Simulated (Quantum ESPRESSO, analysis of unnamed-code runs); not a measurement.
Computed results, one entry a study. Some values are withheld and marked by numbers in brackets.

### BP (F-43m):H_P (+1), modes by finite differences (Quantum ESPRESSO)

The cell holds 54 atoms: 27 B, 26 P and 1 H. Cell: a = 9.532 Å, b = 9.532 Å, c = 9.532 Å, α = 60.0°, β = 60.0°, γ = 60.0°. It derives from BP. Nearest the centre at fractional (0.250, 0.583, 0.583): H10 at 0.81 Å, B17 at 2.04 Å, B35 at 2.24 Å, B33 at 2.25 Å, B29 at 2.25 Å, P16 at 3.16 Å, P12 at 3.17 Å, P14 at 3.17 Å. The cell carries charge +1.

* method: Quantum ESPRESSO plane-wave DFT, LDA, GBRV 1.5 LDA potentials; relaxation of all atoms of a defect supercell at fixed charge in a uniform background (and 2 further levels or steps)
* program: Quantum ESPRESSO 7.5 and analysis of the unnamed code runs 0.2.0
* settings of one run: cutoff 612.256 eV, 114 bands, valence P: 5.0, B: 3.0, H: 1.0 e, potential kinds P: us, B: us, H: us, LDA form PZ81
* cost: 49 runs, 53 min in all on 4 MPI ranks of Arm Neoverse V1, shared host (the runs of this entry)
* notes: Limits: harmonic modes at zero temperature, one cell at the zone centre, and LDA’s own bond lengths, which move frequencies by a few per cent; hydrogen in a bridge or a short hydrogen bond is strongly anharmonic, and modes on the outer displaced atoms depend on the cut.
* atoms displaced: 8
* highest modes: [2]
* highest mode lies on: [1]

Q: Give the missing entries.

[1] highest mode lies on (B27P26H (H_P)): H10, share 0.92. The highest mode lies at 2281 cm⁻¹, with a share of 0.92 on H10.
[2] highest modes (B27P26H (H_P)): 2281, 835 (2 modes), 798 (3 modes), 795 (3 modes) cm⁻¹. The highest mode lies at 2281 cm⁻¹, with a share of 0.92 on H10.

[Hosts, paths, dates, database ids (printed as entryN), source tags and the programs' standing remarks are cut or masked in the printed files.]
